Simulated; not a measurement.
# AsSe (model structure) sheet: optical absorption, part 2 of 2

Wanted: the polarisability per area and the absorbance of a AsSe (model structure) sheet. The cell was made here by substitution or stacking, whether or not such a phase is known.

DFT, PBE, plane-wave PAW, default files, scalar-relativistic, independent-particle optical response without local fields.

So far: The starting structure; Relaxation.

### 3. Ground state and bands

The self-consistent density comes first; it also tells whether there is a gap, which decides the occupations and the need for a Drude term.

This step: DFT, PBE, plane-wave PAW, default files, scalar-relativistic, ground state.

The cell differs from the one that the last finished run ended in (c 29.924 → 17.610 Å).

input.yaml

```yaml
crystal:
  lattice:
    - [4.1542321421, -0.0841777735, 0.0]
    - [0.1219172432, 4.1532958929, 0.0]
    - [0.0, 0.0, 17.61]
  atoms:
    - { symbol: Se, position: [1.0310687823, 1.0310687823, 0.425757207] }
    - { symbol: Se, position: [0.4134891277, 0.4134891277, 0.574242793] }
    - { symbol: As, position: [-0.0537405327, -0.0537405327, 0.5574127664] }
    - { symbol: As, position: [0.4982984427, 0.4982984427, 0.4425872336] }
kpoints:
  mp_grid: { grid: [7, 7, 1] }
  band_path:
    path:
      - [0.0, 0.0, 0.0]
      - [0.49549819, -0.49549819, 0.0]
      - [0.50450181, 0.49549819, 0.0]
      - [0.5, 0.5, 0.0]
      - [0.0, 0.0, 0.0]
    npoints: 15
scf:
  occupations: { method: fermi_dirac, width: 0.05 }
  n_extra_bands: 8
hamiltonian:
  xc: pbe
  pseudopotentials: { kind: paw }
output:
  forces: true
  stress: true
  populations: true
  write_bands: true
```

On the command line:

```bash
$ dft run input.yaml --threads 4 --pin off --max-ram 8192MiB --backend cpu --events-out ev --progress --plain --runs-dir out
```

Numbers of over 12 decimals in the logs are rounded to 6 here.

What it wrote:

```text
[...]
Crystal: 4 atoms, lattice volume = 304.019 Å³
Basis set: ecut = 420 eV, 5911 PW (Γ), exchange–correlation on 60×60×240 points (8 copies of the dense FFT grid, shifted against one another)
Bands: 39, of which v1, the nominal top of the filled ones, is band 31 counted from 1 (30 counted from 0)
Symmetry: 4 space group operations
[...]
k-points: 16 of 49
[...]
SCF iter   1: F=—  HF=-20649.833742 eV  |F-HF|=—  |Δ(HF+E_count)|=         —  Δρ=1.60e-3  dr2=2.44e-2  ethr=1.77e-3  ⟨swp⟩=8.1  Hψ=2699  notcnv=0  defer=2
[...]
SCF iter   6: F=-20649.828938 eV  HF=-20649.828938 eV  |F-HF|=1.47e-7  |Δ(HF+E_count)|=   2.94e-7  Δρ=4.58e-6  dr2=4.12e-8  ethr=1.61e-10  ⟨swp⟩=12.1  Hψ=3136  notcnv=0
SCF 1 converged in 6 iterations: F = -20649.828938 eV  dr2 = 4.12e-8
[...]
NSCF: frozen V_eff on 61 k-points
SCF converged after 6 iterations
Free energy (F): -20649.828938 eV
[...]
Internal energy: -20649.819897 eV  (E = F + TS)
E sigma→0 (E₀):  -20649.824417 eV
Entropy (-TS):   -0.009041 eV (-2.260 meV/atom)
Fermi energy:    0.513862 eV
[...]
--- Forces (eV/Å), atoms counted from 1 ---
  atom   1  Se    -0.00099947    -0.00095108    -0.00241716
  atom   2  Se     0.00099947     0.00095108     0.00241716
  atom   3  As    -0.00055075    -0.00052408     0.00114254
  atom   4  As     0.00055075     0.00052408    -0.00114254
  max |Σ_I F_I| component: 0.00e0 eV/Å
--- Stress (GPa, compression-positive) ---
        0.007091      -0.007030       0.000784
       -0.007030       0.007790       0.000746
        0.000783       0.000745       0.004595
  P = ⅓ Tr σ = 0.0065 GPa (0.065 kbar)
--- Band table (eV; the first three rows and the last of 16) ---
  k-point 0: bands = [... 27 lower, -2.7441, -2.4046, -1.6803, 1.0417, 1.7904, 2.1526, 2.7042, 2.9390, ... 4 higher]
  k-point 1: bands = [... 27 lower, -2.6399, -2.1810, -1.6913, 0.8460, 1.2102, 1.4574, 2.6678, 2.7507, ... 4 higher]
  k-point 2: bands = [... 27 lower, -2.6146, -1.7482, -1.4568, -0.3069, 0.0606, 1.3364, 1.8709, 2.1249, ... 4 higher]
  k-point 15: bands = [... 27 lower, -3.5017, -3.4007, -2.8104, 2.2281, 2.4840, 2.6084, 3.3591, 3.3697, ... 4 higher]
--- Löwdin populations: 4 sites ---
  site symbol       q [e]
     0     Se     16.0182
     1     Se     16.0182
     2     As     14.8962
     3     As     14.8962
  spilling = 0.002762 (of n_electrons = 62.000000)
```

The job ended after 5.3 s (4 threads of Arm Neoverse V2, shared host; peak memory 0.81 GiB).

Reading the cycles: dr2 is the Hartree energy of the density residual (eV), the measure of convergence; HF is the Harris–Foulkes estimate of the energy, which meets the free energy F at convergence.

Numbers from this step:

| Property | Result |
| --- | --- |
| free energy | -20649.8289 eV |
| Fermi energy | 0.5139 eV |
| electrons | 62 |
| symmetry operations | 4 |
| gap on the path | 0 eV |

There are states at the Fermi level within the smearing, so the occupations stay smeared and the carriers get a Drude term.

The electronic bands at the labelled points (eV, zero at the Fermi level; # counts the bands kept):

```
          point     #5     #6     #7     #8     #9    #10   #11   #12
              Γ  -4.73  -3.26  -2.92  -2.19   0.53   1.28  1.64  2.19
0.47 of the way  -4.13  -3.02  -2.81  -2.11  -0.52   0.03  0.97  2.06
              X  -4.58  -4.33  -3.92  -3.38   1.71   2.13  2.70  2.90
0.47 of the way  -3.63  -3.04  -2.35  -1.98  -1.58  -0.82  0.12  0.76
             A1  -4.58  -4.33  -3.92  -3.38   1.71   2.13  2.70  2.90
0.53 of the way  -4.57  -4.33  -3.92  -3.38   1.71   2.13  2.70  2.90
              Y  -4.57  -4.33  -3.92  -3.38   1.71   2.13  2.70  2.90
0.47 of the way  -3.93  -3.76  -3.35  -1.87  -1.30   1.04  1.28  1.96
              Γ  -4.73  -3.26  -2.92  -2.19   0.53   1.28  1.64  2.19
```

### 4. Spectrum

With the density converged, the vertical transitions are summed over the zone.

This step: DFT, PBE, plane-wave PAW, default files, scalar-relativistic, independent-particle optical response without local fields.

input.yaml, the sections that differ from step 3:

```yaml
kpoints:
  mp_grid: { grid: [9, 9, 1] }
scf:
  occupations: { method: fermi_dirac, width: 0.1 }
output:
  optics:
    e_range: [0, 20]
    de: 0.05
    sigma: 0.05
    drude_damping: 0.1
    nscf_kmesh: { grid: [16, 16, 1] }
    bands: { spectra_wanted_up_to: 20 }
# crystal, hamiltonian: as in step 3
```

What it wrote:

```text
[...]
Crystal: 4 atoms, lattice volume = 304.019 Å³
Basis set: ecut = 420 eV, 5911 PW (Γ)
Bands: 38, of which v1, the nominal top of the filled ones, is band 31 counted from 1 (30 counted from 0)
Symmetry: 4 space group operations
[...]
k-points: 25 of 81
[...]
SCF iter   1: F=—  HF=-20649.831170 eV  |F-HF|=—  |Δ(HF+E_count)|=         —  Δρ=1.41e-3  dr2=2.27e-2  ethr=1.77e-3  ⟨swp⟩=7.8  Hψ=3942  notcnv=0
[...]
SCF iter  10: F=-20649.827226 eV  HF=-20649.827226 eV  |F-HF|=7.28e-12  |Δ(HF+E_count)|=  3.64e-11  Δρ=1.80e-8  dr2=9.18e-13  ethr=1.00e-12  ⟨swp⟩=4.5  Hψ=2231  notcnv=0
SCF 1 converged in 10 iterations: F = -20649.827226 eV  dr2 = 9.18e-13
[...]
WARN: output.optics: on 8 of the rows wanted, those up to 20.000 eV, the energy-loss function is not bounded in the bands left out, and is left empty along some axis. In full: what the bands over the 153 summed would add to eps1, eps2 and the energy-loss function is held between a lower and an upper bound (8 Lanczos steps). eps1, eps2 and their loss function (loss_summed_bands) are given on every row as the summed ba [...]
SCF converged after 10 iterations
Free energy (F): -20649.827226 eV
[...]
Internal energy: -20649.778503 eV  (E = F + TS)
E sigma→0 (E₀):  -20649.802864 eV
Entropy (-TS):   -0.048723 eV (-12.181 meV/atom)
Fermi energy:    0.492703 eV
[...]
--- Band table (eV; the first three rows and the last of 25) ---
  k-point 0: bands = [... 27 lower, -2.7463, -2.4204, -1.6814, 1.0381, 1.7779, 2.1500, 2.7034, 2.9273, ... 3 higher]
  k-point 1: bands = [... 27 lower, -2.6761, -2.2802, -1.6926, 0.9542, 1.4113, 1.6212, 2.7500, 2.8064, ... 3 higher]
  k-point 2: bands = [... 27 lower, -2.5950, -1.9445, -1.6271, 0.2610, 0.5677, 1.3113, 2.2633, 2.4597, ... 3 higher]
  k-point 24: bands = [... 27 lower, -3.5541, -3.4704, -2.8362, 2.2215, 2.5499, 2.8101, 3.3827, 3.4005, ... 3 higher]
```

The job ended after 2.9 min (4 threads; peak memory 3 GiB; 9.8 min of CPU time).

Read-outs, printed or worked out from the files:

```
strongest absorbance peak                           : 2.108 eV
peak absorbance                                     : 17.20 %
bands summed                                        : 153
spectra valid up to                                 : 29.96 eV
program's estimate of the k-sum error in Im epsilon : 0.61 %
electrons in the f-sum                              : 24.44
```

The absorbance of the free sheet has structure finer than the step of the table below, so its rows give means over 0.5 eV, whole bins alone (the curve runs from 0.3 to 20 eV). Peaks (eV: height): E ∥ x 0.70: 13.1, 2.10: 17.1, 2.50: 14.9, 5.00: 5.12, 8.50: 10.5, 8.95: 13.9; E ∥ y 0.70: 13.7, 2.10: 16.0, 2.50: 14.2, 5.00: 4.83, 8.50: 10.2, 8.95: 14.5.

Absorbance of the free sheet against photon energy; means over each step:

```
photon energy (eV)  E ∥ x (%)  E ∥ y (%)
               1.0       7.35       7.57
               1.5       3.28       3.24
               2.0       8.45       7.97
               2.5       11.2       10.6
               3.0       6.13       5.85
               3.5       3.84       3.70
               4.0       3.24       3.15
               4.5       3.59       3.44
               5.0       3.83       3.67
               5.5       3.09       3.11
               6.0       2.98       2.95
               6.5       2.85       2.87
               7.0       2.88       2.89
               7.5       4.18       4.13
               8.0       8.37       8.33
               8.5       9.02       8.85
               9.0       10.4       10.6
               9.5       7.81       7.85
              10.0       7.11       7.13
              10.5       6.84       6.83
              11.0       5.40       5.43
              11.5       5.13       5.12
              12.0       4.79       4.80
              12.5       4.57       4.60
              13.0       4.29       4.31
              13.5       3.55       3.59
              14.0       3.61       3.61
              14.5       3.01       3.01
              15.0       3.18       3.19
              15.5       3.22       3.22
              16.0       3.08       3.08
              16.5       2.58       2.61
              17.0       2.68       2.69
              17.5       2.06       2.05
              18.0       1.94       1.95
              18.5       1.74       1.77
              19.0       1.81       1.84
              19.5       1.52       1.52
```

The Im polarisability per area has structure finer than the step of the table below, so its rows give means over 0.5 eV, whole bins alone (the curve runs from 0.3 to 20 eV). Peaks (eV: height): E ∥ x 2.10: 15.6; E ∥ y 2.10: 14.4.

The Im polarisability per area by photon energy; means over each step:

```
photon energy (eV)  E ∥ x (Å)  E ∥ y (Å)
               1.0       13.8       14.3
               1.5       3.66       3.63
               2.0       7.34       6.85
               2.5       8.11       7.63
               3.0       3.48       3.31
               3.5       1.81       1.74
               4.0       1.32       1.28
               4.5       1.30       1.25
               5.0       1.26       1.20
               5.5      0.912      0.918
               6.0      0.805      0.795
               6.5      0.710      0.713
               7.0      0.669      0.670
               7.5      0.912      0.902
               8.0       1.80       1.79
               8.5       1.84       1.80
               9.0       2.03       2.09
               9.5       1.41       1.42
              10.0       1.21       1.21
              10.5       1.10       1.10
              11.0      0.816      0.822
              11.5      0.741      0.739
              12.0      0.661      0.661
              12.5      0.602      0.607
              13.0      0.543      0.545
              13.5      0.430      0.434
              14.0      0.421      0.421
              14.5      0.337      0.337
              15.0      0.345      0.345
              15.5      0.337      0.338
              16.0      0.313      0.313
              16.5      0.253      0.255
              17.0      0.255      0.256
              17.5      0.189      0.188
              18.0      0.172      0.174
              18.5      0.151      0.153
              19.0      0.152      0.155
              19.5      0.124      0.124
```

The Re polarisability per area by photon energy:

```
photon energy (eV)  E ∥ x (Å)  E ∥ y (Å)
               0.5       -122       -125
               1.0      -37.9      -39.4
               1.5      -14.3      -15.1
               2.0       2.79       1.54
               2.5      -7.35      -7.44
               3.0      -6.97      -6.84
               3.5      -4.54      -4.49
               4.0      -3.11      -3.09
               4.5      -2.31      -2.29
               5.0      -1.78      -1.74
               5.5      -1.33      -1.28
               6.0     -0.898     -0.881
               6.5     -0.723     -0.700
               7.0     -0.344     -0.355
               7.5      0.147      0.124
               8.0      0.247      0.266
               8.5     -0.631     -0.587
               9.0      -1.02      -1.02
               9.5      -1.29      -1.30
              10.0     -0.955     -0.952
              10.5      -1.22      -1.21
              11.0      -1.03      -1.03
              11.5     -0.972     -0.972
              12.0     -0.931     -0.926
              12.5     -0.803     -0.799
              13.0     -0.822     -0.822
              13.5     -0.793     -0.792
              14.0     -0.738     -0.740
              14.5     -0.656     -0.656
              15.0     -0.629     -0.629
              15.5     -0.616     -0.615
              16.0     -0.606     -0.604
              16.5     -0.581     -0.579
              17.0     -0.579     -0.586
              17.5     -0.531     -0.530
              18.0     -0.508     -0.505
              18.5     -0.478     -0.477
              19.0     -0.464     -0.467
              19.5     -0.457     -0.458
              20.0     -0.415     -0.416
```

### 5. Results

```json
{"gap on the path": "0 eV", "strongest absorbance peak": "2.11 eV", "peak absorbance": "17.2 %"}
```

In words: At this level (PBE, independent particles) the AsSe sheet is metallic or nearly so and absorbs 13.9 % of green light at normal incidence (E ∥ x). In the base run the highest peak of the absorbance, the carriers’ rise at the lowest energies apart, is 17.2 % of normally incident light, at 2.11 eV (E ∥ x, up to 20 eV). The carriers' damping of 0.1 eV is typed, not computed; it shapes the response at the lowest energies. In the base run the cell is 17.6 Å high, and the in-plane polarisability is (ε − 1) times that height over 4π; a run in another cell uses its own height. The Fermi-Dirac width of 0.1 eV acts as an electron temperature of 1200 K in the carriers' term.

[Logs are printed without paths, hosts, clocks, repeated set-up lines and the standing remarks that a program may print on its own settings, such as how far it seeks lower states.]

[Hosts, paths, dates, database ids (printed as entryN), source tags and the programs' standing remarks are cut or masked in the printed files.]
